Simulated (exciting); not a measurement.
**Core excitons at the S K edge of K2S**

Wanted: the near-edge spectrum and the bound core excitons at the S K edge of K2S.

Method: X-ray absorption, core-level Bethe-Salpeter equation, exchange and statically screened direct term, Tamm-Dancoff, all-electron LAPW+lo PBEsol, in exciting sodium.

## Step 1: The structure

The structure is cubic, space group Fm-3m (No. 225). Conventional cell: a = 7.391 Å, b = 7.391 Å, c = 7.391 Å, α = 90.00°, β = 90.00°, γ = 90.00°. Nearest to K lie 4 S at 3.20 Å. Nearest to S lie 8 K at 3.20 Å. Farther neighbours and most contacts between anions are not listed.

As a file:

```xyz
3
Lattice="0.0000 3.6955 3.6955 3.6955 0.0000 3.6955 3.6955 3.6955 0.0000" Properties=species:S:1:pos:R:3 pbc="T T T"
K     5.5433    5.5433    5.5433
K     1.8478    1.8478    1.8478
S     0.0000    0.0000    0.0000
```

Differences between curves are given as r.m.s. difference over r.m.s. height.

## Step 2: The self-consistent potential

The species files are the program's own, with muffin-tin radii set in the input.

Input file input.xml:

```
<input>
  <title>K2S</title>
  <structure speciespath="." autormt="false" epslat="1.0e-5">
    <crystal>
      <basevect>0.0000000000 6.9834828923 6.9834828923</basevect>
      <basevect>6.9834828923 0.0000000000 6.9834828923</basevect>
      <basevect>6.9834828923 6.9834828923 0.0000000000</basevect>
    </crystal>
    <species speciesfile="K.xml" rmt="2.464">
      <atom coord="0.7500000000 0.7500000000 0.7500000000"/>
      <atom coord="0.2500000000 0.2500000000 0.2500000000"/>
    </species>
    <species speciesfile="S.xml" rmt="2.300">
      <atom coord="0.0000000000 0.0000000000 0.0000000000"/>
    </species>
  </structure>
  <groundstate do="fromscratch" xctype="GGA_PBE_SOL" ngridk="3 3 3" rgkmax="7" gmaxvr="14" nempty="8" swidth="0.001" maxscl="100" epsengy="1e-5"/>
</input>
```

Started as:

```
$ OMP_NUM_THREADS=1 mpirun -n 4 exciting
```

What it wrote:

```text
EXCITING SODIUM started
********************************************************************************
* Ground-state run starting from atomic densities                              *
********************************************************************************
+ Starting initialization                                                      +
 Lattice vectors (cartesian) :
      0.0000000000      6.9834828923      6.9834828923
      6.9834828923      0.0000000000      6.9834828923
      6.9834828923      6.9834828923      0.0000000000
 Reciprocal lattice vectors (cartesian) :
     -0.4498604353      0.4498604353      0.4498604353
      0.4498604353     -0.4498604353      0.4498604353
      0.4498604353      0.4498604353     -0.4498604353
 Unit cell volume                           :     681.1554195475
 Brillouin zone volume                      :       0.3641609629
 Species :    1 (K)
     parameters loaded from                 :    K.xml
     name                                   :    potassium
     nuclear charge                         :     -19.00000000
     electronic charge                      :      19.00000000
     atomic mass                            :   71271.84085000
     muffin-tin radius                      :       2.46400000
     # of radial points in muffin-tin       :     350
     atomic positions (lattice) :
       1 :   0.75000000  0.75000000  0.75000000
       2 :   0.25000000  0.25000000  0.25000000
 Species :    2 (S)
     parameters loaded from                 :    S.xml
     name                                   :    sulphur
     nuclear charge                         :     -16.00000000
     electronic charge                      :      16.00000000
     atomic mass                            :   58452.74216000
     muffin-tin radius                      :       2.30000000
     # of radial points in muffin-tin       :     300
     atomic positions (lattice) :
       1 :   0.00000000  0.00000000  0.00000000
 Total number of atoms per unit cell        :       3
 Spin treatment                             :    spin-unpolarised
 Number of Bravais lattice symmetries       :      48
 Number of crystal symmetries               :      48
 k-point grid                               :       3    3    3
 Total number of k-points                   :       4
 k-point set is reduced with crystal symmetries
 R^MT_min * |G+k|_max (rgkmax)              :       7.00000000
 Species with R^MT_min                      :       2 (S)
 Maximum |G+k| for APW functions            :       3.04347826
 Maximum |G| for potential and density      :      14.00000000
 G-vector grid sizes                        :      45    45    45
 Total number of G-vectors                  :   31415
 Maximum angular momentum used for
     APW functions                          :       8
     computing H and O matrix elements      :       8
     potential and density                  :       8
     inner part of muffin-tin               :       2
 Total nuclear charge                       :     -54.00000000
 Total electronic charge                    :      54.00000000
 Total core charge                          :      30.00000000
 Total valence charge                       :      24.00000000
 Number of empty states                     :       8
 Total number of valence states             :      21
 Maximum Hamiltonian size                   :     352
 Maximum number of plane-waves              :     332
 Total number of local-orbitals             :      20
 Exchange-correlation type                  :      22
     PBEsol, Phys. Rev. Lett. 100, 136406 (2008)
     Generalised gradient approximation (GGA)
 Smearing scheme                            :    Gaussian
 Smearing width                             :       0.00100000
 Using multisecant Broyden potential mixing
+ Ending initialization                                                        +
********************************************************************************
* Groundstate module started                                                   *
********************************************************************************
 Output level for this task is set to normal
+ Self-consistent loop started                                                 +
 Density and potential initialised from atomic data
+ SCF iteration number :    1                                                  +
 Total energy                               :     -1604.47309522
 _______________________________________________________________
 Fermi energy                               :         0.01640892
 Kinetic energy                             :      1609.02043361
 Coulomb energy                             :     -3123.00670662
 Exchange energy                            :       -88.00888341
 Correlation energy                         :        -2.47793880
 DOS at Fermi energy (states/Ha/cell)       :         0.00000000
 Electron charges :
     core                                   :        30.00000000
     core leakage                           :         0.00003578
     valence                                :        24.00000000
     interstitial                           :         3.48411363
     charge in muffin-tin spheres :
                  atom     1     K          :        17.61062583
                  atom     2     K          :        17.61062583
                  atom     3     S          :        15.29463472
     total charge in muffin-tins            :        50.51588637
     total charge                           :        54.00000000
 Estimated fundamental gap                  :         0.14308531
        valence-band maximum at    4      0.6667  0.3333  0.0000
     conduction-band minimum at    1      0.0000  0.0000  0.0000
[... further iterations ...]
| Convergence targets achieved. Performing final SCF iteration                 +
 Total energy                               :     -1601.34036916
 _______________________________________________________________
 Fermi energy                               :         0.05923445
 Kinetic energy                             :      1610.90315013
 Coulomb energy                             :     -3121.94395004
 Exchange energy                            :       -87.82268653
 Correlation energy                         :        -2.47688273
 DOS at Fermi energy (states/Ha/cell)       :         0.00000000
 Electron charges :
     core                                   :        30.00000000
     core leakage                           :         0.00003641
     valence                                :        24.00000000
     interstitial                           :         3.89895110
     charge in muffin-tin spheres :
                  atom     1     K          :        17.67493285
                  atom     2     K          :        17.67493285
                  atom     3     S          :        14.75118320
     total charge in muffin-tins            :        50.10104890
     total charge                           :        54.00000000
 Estimated fundamental gap                  :         0.08561371
        valence-band maximum at    4      0.6667  0.3333  0.0000
     conduction-band minimum at    1      0.0000  0.0000  0.0000
+ Self-consistent loop stopped                                                 +
 STATE.OUT is written
********************************************************************************
* Groundstate module stopped                                                   *
********************************************************************************
 Total time spent (seconds)                 :        18.68
- CAUTION! Warnings have been written in file WARNING.OUT !                    -
| EXCITING SODIUM stopped                                                      =
```

It took 20 s on 4 MPI ranks of Arm Neoverse V2, shared host.

The warnings file holds hints only, no warning.

The mesh shows a gap of 2.33 eV. Core levels (Dirac, from the valence top):

| atom | level | energy (eV) |
| --- | --- | --- |
| K | 1s1/2 | -3510.4 |
| K | 2s1/2 | -346.4 |
| K | 2p1/2 | -275.4 |
| K | 2p3/2 | -272.5 |
| S | 1s1/2 | -2392.6 |
| S | 2s1/2 | -202.3 |
| S | 2p1/2 | -148.2 |
| S | 2p3/2 | -147.0 |

## Step 3: A richer basis for the empty states

Each species file gets more local orbitals, built from u and its energy derivative at 0.15 Ha and u at 0.9 Ha.

input.xml is that of step 2.

Input file SPECIES.xml, added lines:

```
<lo l="L">  <!-- L = 0, 1, 2 -->
  <wf matchingOrder="0" trialEnergy="0.1500" searchE="false"/>
  <wf matchingOrder="1" trialEnergy="0.1500" searchE="false"/>
  <wf matchingOrder="0" trialEnergy="0.9000" searchE="false"/>
</lo>
```

Started as:

```
$ OMP_NUM_THREADS=1 mpirun -n 4 exciting
```

What it wrote:

```text
EXCITING SODIUM started
********************************************************************************
* Ground-state run starting from atomic densities                              *
********************************************************************************
+ Starting initialization                                                      +
[... lattice and species ...]
 Spin treatment                             :    spin-unpolarised
 Number of Bravais lattice symmetries       :      48
[...]
+ Self-consistent loop stopped                                                 +
 STATE.OUT is written
********************************************************************************
* Groundstate module stopped                                                   *
********************************************************************************
 Total time spent (seconds)                 :        16.14
- CAUTION! Warnings have been written in file WARNING.OUT !                    -
| EXCITING SODIUM stopped                                                      =
[key lines of the parts left out:]
Total energy                               :     -1601.34070440
Fermi energy                               :         0.05933518
```

Elapsed: 18 s, on 4 MPI ranks.

Against the first ground state the total energy moves by -3 meV an atom and the gap by 0.00 eV.

(Continued in part 2 of 3.)

[Banner, clock and machine lines of the logs are left out without a mark of their own.]

[Logs are printed without paths, hosts, clocks, repeated set-up lines and the standing remarks that a program may print on its own settings, such as how far it seeks lower states.]

[Hosts, paths, dates, database ids (printed as entryN), source tags and the programs' standing remarks are cut or masked in the printed files.]
